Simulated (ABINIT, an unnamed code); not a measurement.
## InSe (R3m): changed settings of a GW run in ABINIT

Aim: change inputs of a GW run on InSe (R3m) and see what moves.

Method: LDA and many-body steps on it, plane waves, in ABINIT 10.8.3.

### 1. Set-up

It takes space group R3m (No. 160, trigonal). Conventional cell: a = 4.000 Å, b = 4.000 Å, c = 24.950 Å, α = 90.00°, β = 90.00°, γ = 120.00°. Nearest to In lie 3 Se at 2.64 Å and 1 In at 2.80 Å. Nearest to Se lie 3 In at 2.64 Å. Nearest to Se lie 3 In at 2.64 Å. Farther neighbours and most contacts between anions are not listed.

The cell and positions come from the Crystallography Open Database and are kept as given unless a step says otherwise.

### 2. Screening, 4×4×4 mesh, 151 bands, screening to 114.3 eV

This step: ABINIT 10.8.3; RPA screening on LDA, plane waves, norm-conserving pseudopotentials.

The RPA dielectric matrix is built and inverted for each q.

Input file run.abi:

```
acell 3*1.0 Angstrom
rprim 
  2.000000000018 1.154700538390 8.316666666700
  -2.000000000018 1.154700538390 8.316666666700
  -0.000000000000 -2.309401076779 8.316666666700
ntypat 2
znucl 49 34
natom 4
typat 1 1 2 2
xred 
  0.000000000000 0.000000000000 0.000000000000
  0.112200000000 0.112200000000 0.112200000000
  0.615500000000 0.615500000000 0.615500000000
  0.830000000000 0.830000000000 0.830000000000
pp_dirpath "pseudos"
pseudos "In.upf, Se.upf"
ecut 48
ngkpt 4 4 4
nshiftk 1
shiftk 0 0 0
kptopt 1
chksymbreak 0
istwfk *1
occopt 1
irdwfk 1
optdriver 3
nband 151
ecuteps 4.2
inclvkb 2
awtr 1
symchi 1
indata_prefix "in"
outdata_prefix "out"
tmpdata_prefix "tmp"
gwmem 10
```

Started as:

```console
$ OMP_NUM_THREADS=1 mpirun -n 16 abinit run.abi > log
```

Output:

```text
.Version 10.8.3 of ABINIT. v10.8.2 released Aug 2026.

 Symmetries : space group R3 m (#160); Bravais hR (rhombohedral)
[... echo of the input left out ...]
== DATASET  1 ==================================================================
-   mpi_nproc: 16, omp_nthreads: 1 (-1 if OMP is not activated)

--- !DatasetInfo
iteration_state: {dtset: 1, }
dimensions: {natom: 4, nkpt: 13, mband: 151, nsppol: 1, nspinor: 1, nspden: 1, mpw: 12415, }
cutoff_energies: {ecut:  48.0, pawecutdg:  -1.0, }
electrons: {nelect:   9.00000000E+01, charge:   0.00000000E+00, occopt:   1.00000000E+00, tsmear:   1.00000000E-02, }

 SCREENING: Calculation of the susceptibility and dielectric matrices

 Based on a program developped by R.W. Godby, V. Olevano, G. Onida, and L. Reining.
 Incorporated in ABINIT by V. Olevano, G.-M. Rignanese, and M. Torrent.
.Using double precision arithmetic ; gwpc =  8

[... cell and pseudopotentials left out ...]
--------------------------------------------------------------------------------

 ==== K-mesh for the wavefunctions ====
 Number of points in the irreducible wedge :    13
[... list of points left out ...]
 Together with  6 symmetry operations and time-reversal symmetry
 yields    64 points in the full Brillouin Zone.

 ==== Q-mesh for the screening function ====
 Number of points in the irreducible wedge :    13
[... list of points left out ...]
 Together with  6 symmetry operations and time-reversal symmetry
 yields    64 points in the full Brillouin Zone.

 setmesh: FFT mesh size selected  =    72x   72x   72
          total number of points  =       373248

 vcoul_init : cutoff-mode = AUXILIARY_FUNCTION
 q-points for optical limit:   1
     1)      0.000010    0.000020    0.000030

- screening: taking advantage of time-reversal symmetry
- Maximum band index for partially occupied states nbvw = 45
- Remaining bands to be divided among processors   nbcw = 106
- Number of bands treated by each node ~6

 Number of electrons calculated from density =   90.0000; Expected =   90.0000
 average of density, n =  0.115730
 r_s =    1.2730
 omega_plasma =   32.8155 [eV]

 calculating chi0 at frequencies [eV] :
  1    0.000000E+00    0.000000E+00
  2    0.000000E+00    3.281547E+01

--------------------------------------------------------------------------------
  q-point number  1        q = ( 0.000000, 0.000000, 0.000000) [r.l.u.]
--------------------------------------------------------------------------------
[... chi0 elements left out ...]
 For q-point:  0.000010 0.000020 0.000030
  dielectric constant = 105.6128
  dielectric constant without local fields = 116.3816

  Average fulfillment of the sum rule on Im[epsilon] for q-point    1 :     35.54  [%]
[... wings left out ...]
  q-point number  2        q = ( 0.250000, 0.000000, 0.000000) [r.l.u.]
--------------------------------------------------------------------------------
[... chi0 elements left out ...]
  Average fulfillment of the sum rule on Im[epsilon] for q-point    2 :     38.46  [%]

 [... 11 further q-points ...]
```

It took 27 min on 16 MPI ranks of Arm Neoverse V1, shared host; peak memory 6.9 GiB.

This step gave:

```yaml
eps_infinity_with_local_fields_on_this_mesh_along_the_program_s_q_direction: 105.6
the_same_without_local_fields: 116.4
plasma_frequency: 32.82 eV
plane_waves_in_the_screening_matrix: 321
```

Local fields lower ε∞ by 9 %. The value itself is an artefact of the mesh, where one narrow direct gap carries too much weight.

### 3. Base

The self-energy is evaluated for the states that the input lists, and the levels follow from it, in one-shot runs by the linearised quasiparticle equation.

This step: G0W0 on LDA, plane waves, norm-conserving pseudopotentials.

Edit run.abi of step 2 so:

```diff
@@ -25,8 +25,17 @@
 irdwfk 1
-optdriver 3
+optdriver 4
 nband 151
+gwcalctyp 0
+ecutsigx 48
+symsigma 1
+nkptgw 2
+kptgw 
+  0.5000000000 0.5000000000 0.5000000000
+  0.0000000000 0.0000000000 0.0000000000
+bdgw 
+  43 47
+  44 47
 ecuteps 4.2
-inclvkb 2
-awtr 1
-symchi 1
+irdscr 1
+ppmodel 1
 indata_prefix "in"
@@ -34,2 +43,2 @@
 tmpdata_prefix "tmp"
-gwmem 10
+gwmem 00
```

Output:

```text
.Version 10.8.3 of ABINIT. v10.8.2 released Aug 2026.

 Symmetries : space group R3 m (#160); Bravais hR (rhombohedral)
[... echo of the input left out ...]
== DATASET  1 ==================================================================
-   mpi_nproc: 16, omp_nthreads: 1 (-1 if OMP is not activated)

--- !DatasetInfo
iteration_state: {dtset: 1, }
dimensions: {natom: 4, nkpt: 13, mband: 151, nsppol: 1, nspinor: 1, nspden: 1, mpw: 12415, }
cutoff_energies: {ecut:  48.0, pawecutdg:  -1.0, }
electrons: {nelect:   9.00000000E+01, charge:   0.00000000E+00, occopt:   1.00000000E+00, tsmear:   1.00000000E-02, }

 SIGMA: Calculation of the GW corrections

 Based on a program developped by R.W. Godby, V. Olevano, G. Onida, and L. Reining.
 Incorporated in ABINIT by V. Olevano, G.-M. Rignanese, and M. Torrent.
.Using double precision arithmetic ; gwpc =  8

[... cell and pseudopotentials left out ...]
--------------------------------------------------------------------------------

 ==== K-mesh for the wavefunctions ====
 Number of points in the irreducible wedge :    13
[... list of points left out ...]
 Together with  6 symmetry operations and time-reversal symmetry
 yields    64 points in the full Brillouin Zone.

 ==== Q-mesh for screening function ====
 Number of points in the irreducible wedge :    13
[... list of points left out ...]
 Together with  6 symmetry operations and time-reversal symmetry
 yields    64 points in the full Brillouin Zone.

 vcoul_init : cutoff-mode = AUXILIARY_FUNCTION
 q-points for optical limit:   1
     1)      0.000010    0.000020    0.000030
 setmesh: FFT mesh size selected  =   108x  108x  108
          total number of points  =      1259712

 Number of electrons calculated from density =   90.0000; Expected =   90.0000
 average of density, n =  0.115730
 r_s =    1.2730
 omega_plasma =   32.8155 [eV]

 === KS Band Gaps ===
  >>>> For spin  1
   Minimum direct gap =   0.1809 [eV], located at k-point      :   0.5000  0.5000  0.5000
   Fundamental gap    =   0.1809 [eV], Top of valence bands at :   0.5000  0.5000  0.5000
                                       Bottom of conduction at :   0.5000  0.5000  0.5000
 SIGMA fundamental parameters:
 PLASMON POLE MODEL  1
 number of plane-waves for SigmaX                12415
 number of plane-waves for SigmaC and W            321
 number of plane-waves for wavefunctions         12415
 number of bands                                   151
 number of independent spin polarizations            1
 number of spinorial components                      1
 number of k-points in IBZ                          13
 number of q-points in IBZ                          13
 number of symmetry operations                       6
 number of k-points in BZ                           64
 number of q-points in BZ                           64
 number of frequencies for dSigma/dE                 9
 frequency step for dSigma/dE [eV]                0.25
 number of omega for Sigma on real axis              0
 max omega for Sigma on real axis  [eV]           0.00
 zcut for avoiding poles [eV]                     0.10

 EPSILON^-1 parameters (SCR file):
 dimension of the eps^-1 matrix on file            321
 dimension of the eps^-1 matrix used               321
 number of plane-waves for wavefunctions         12415
 number of bands                                   151
 number of q-points in IBZ                          13
 number of frequencies                               2
 number of real frequencies                          1
 number of imag frequencies                          1

 matrix elements of self-energy operator (all in [eV])

 Perturbative Calculation

--- !SelfEnergy_ee
iteration_state: {dtset: 1, }
kpoint     : [   0.500,    0.500,    0.500, ]
spin       : 1
KS_gap     :    0.181
QP_gap     :    0.790
Delta_QP_KS:    0.609
data: !SigmaeeData |
     Band     E0 <VxcDFT>   SigX SigC(E0)      Z dSigC/dE  Sig(E)    E-E0       E
       43   3.565 -15.212 -17.429   2.233   0.782  -0.279 -15.199   0.013   3.578
       44   3.565 -15.212 -17.429   2.233   0.782  -0.279 -15.199   0.013   3.578
       45   4.702 -14.182 -15.128   1.045   0.789  -0.268 -14.105   0.077   4.780
       46   4.883 -13.370  -9.878  -2.634   0.801  -0.248 -12.683   0.687   5.570
       47   6.699 -12.181  -7.566  -3.755   0.803  -0.246 -11.490   0.691   7.390

--- !SelfEnergy_ee
iteration_state: {dtset: 1, }
kpoint     : [   0.000,    0.000,    0.000, ]
spin       : 1
KS_gap     :    2.851
QP_gap     :    3.653
Delta_QP_KS:    0.802
data: !SigmaeeData |
     Band     E0 <VxcDFT>   SigX SigC(E0)      Z dSigC/dE  Sig(E)    E-E0       E
       44   3.486 -15.060 -17.303   2.240   0.782  -0.280 -15.062  -0.002   3.484
       45   3.486 -15.060 -17.303   2.240   0.782  -0.280 -15.062  -0.002   3.484
       46   6.337 -14.108  -9.858  -3.239   0.792  -0.263 -13.308   0.800   7.137
       47   6.605 -12.170  -7.734  -3.635   0.805  -0.242 -11.525   0.645   7.250

== END DATASET(S) ==============================================================
================================================================================

 -outvars: echo values of variables after computation  --------
           etotal      0.0000000000E+00
            nband         151
             nkpt          13
          spgroup         160
 [... the other variables as echoed above ...]

 Calculation completed.
```

Wall time 40 s (16 MPI ranks); peak memory 11 GiB; 11 min of CPU time.

This step gave:

* G0W0 gap on the points computed: 0.79 eV
* starting gap on the mesh: 0.1810 eV
* k of the valence top: 0.5, 0.5, 0.5
* k of the conduction bottom: 0.5, 0.5, 0.5
* Z at the valence top: 0.789
* Z at the conduction bottom: 0.801
* least direct G0W0 gap on the computed points: 0.79 eV

The gap on the mesh goes from 0.18 eV to 0.79 eV, a correction of +0.61 eV.

### 4. Fewer bands in the self-energy

Edit run.abi of step 3 so:

```diff
@@ -26,3 +26,3 @@
 optdriver 4
-nband 151
+nband 51
 gwcalctyp 0
```

Output:

```text
.Version 10.8.3 of ABINIT. v10.8.2 released Aug 2026.

 Symmetries : space group R3 m (#160); Bravais hR (rhombohedral)
[... echo of the input left out ...]
== DATASET  1 ==================================================================
-   mpi_nproc: 16, omp_nthreads: 1 (-1 if OMP is not activated)

--- !DatasetInfo
iteration_state: {dtset: 1, }
dimensions: {natom: 4, nkpt: 13, mband: 51, nsppol: 1, nspinor: 1, nspden: 1, mpw: 12415, }
cutoff_energies: {ecut:  48.0, pawecutdg:  -1.0, }
electrons: {nelect:   9.00000000E+01, charge:   0.00000000E+00, occopt:   1.00000000E+00, tsmear:   1.00000000E-02, }

 SIGMA: Calculation of the GW corrections

 Based on a program developped by R.W. Godby, V. Olevano, G. Onida, and L. Reining.
 Incorporated in ABINIT by V. Olevano, G.-M. Rignanese, and M. Torrent.
.Using double precision arithmetic ; gwpc =  8

[... cell and pseudopotentials left out ...]
--------------------------------------------------------------------------------

 ==== K-mesh for the wavefunctions ====
 Number of points in the irreducible wedge :    13
[... list of points left out ...]
 Together with  6 symmetry operations and time-reversal symmetry
 yields    64 points in the full Brillouin Zone.

 ==== Q-mesh for screening function ====
 Number of points in the irreducible wedge :    13
[... list of points left out ...]
 Together with  6 symmetry operations and time-reversal symmetry
 yields    64 points in the full Brillouin Zone.

 vcoul_init : cutoff-mode = AUXILIARY_FUNCTION
 q-points for optical limit:   1
     1)      0.000010    0.000020    0.000030
 setmesh: FFT mesh size selected  =   108x  108x  108
          total number of points  =      1259712

 Number of electrons calculated from density =   90.0000; Expected =   90.0000
[...]
number of omega for Sigma on real axis              0
 max omega for Sigma on real axis  [eV]           0.00
 zcut for avoiding poles [eV]                     0.10

 EPSILON^-1 parameters (SCR file):
 dimension of the eps^-1 matrix on file            321
 dimension of the eps^-1 matrix used               321
 number of plane-waves for wavefunctions         12415
 number of bands                                   151
 number of q-points in IBZ                          13
 number of frequencies                               2
 number of real frequencies                          1
 number of imag frequencies                          1

 matrix elements of self-energy operator (all in [eV])

 Perturbative Calculation

--- !SelfEnergy_ee
iteration_state: {dtset: 1, }
kpoint     : [   0.500,    0.500,    0.500, ]
spin       : 1
KS_gap     :    0.181
QP_gap     :    0.705
Delta_QP_KS:    0.524
data: !SigmaeeData |
     Band     E0 <VxcDFT>   SigX SigC(E0)      Z dSigC/dE  Sig(E)    E-E0       E
       43   3.565 -15.212 -17.429   4.008   0.808  -0.238 -13.765   1.447   5.012
       44   3.565 -15.212 -17.429   4.008   0.808  -0.238 -13.765   1.447   5.012
       45   4.702 -14.182 -15.128   2.866   0.818  -0.223 -12.612   1.570   6.272
[...]
--- !SelfEnergy_ee
iteration_state: {dtset: 1, }
kpoint     : [   0.000,    0.000,    0.000, ]
spin       : 1
KS_gap     :    2.851
QP_gap     :    3.883
Delta_QP_KS:    1.032
data: !SigmaeeData |
     Band     E0 <VxcDFT>   SigX SigC(E0)      Z dSigC/dE  Sig(E)    E-E0       E
[...]
46   6.337 -14.108  -9.858  -1.271   0.825  -0.212 -11.650   2.458   8.795
       47   6.605 -12.170  -7.734  -1.640   0.843  -0.186  -9.812   2.358   8.963

== END DATASET(S) ==============================================================
================================================================================

 -outvars: echo values of variables after computation  --------
           etotal      0.0000000000E+00
            nband          51
             nkpt          13
          spgroup         160
 [... the other variables as echoed above ...]

 Calculation completed.
```

Wall time 33 s (16 MPI ranks); peak memory 11 GiB.

Numbers from this step:

```
G0W0 gap on the points computed              : 0.7050 eV
starting gap on the mesh                     : 0.1810 eV
k of the valence top                         : 0.5, 0.5, 0.5
k of the conduction bottom                   : 0.5, 0.5, 0.5
Z at the valence top                         : 0.818
Z at the conduction bottom                   : 0.829
least direct G0W0 gap on the computed points : 0.7050 eV
```

(Part 1 of 2 ends here.)

[Paths, hosts, dates, memory and timing lines, banners, echoed tables and standing remarks are left out of the program output.]

[Logs are printed without paths, hosts, clocks, repeated set-up lines and the standing remarks that a program may print on its own settings, such as how far it seeks lower states.]

[Runs of the session that timed out or met a known fault of the program may be left out.]

[Hosts, paths, dates, database ids (printed as entryN), source tags and the programs' standing remarks are cut or masked in the printed files.]

[G0W0 gaps are taken among the corrected bands and points alone; a level outside them can change the order at an edge.]

[Where the unnamed code stands beside ABINIT at settings called matched, ABINIT's density can come from a denser mesh and the files from another edition; pairs whose starting gaps differed by over 0.03 eV were left out, so agreement reads better than it is.]
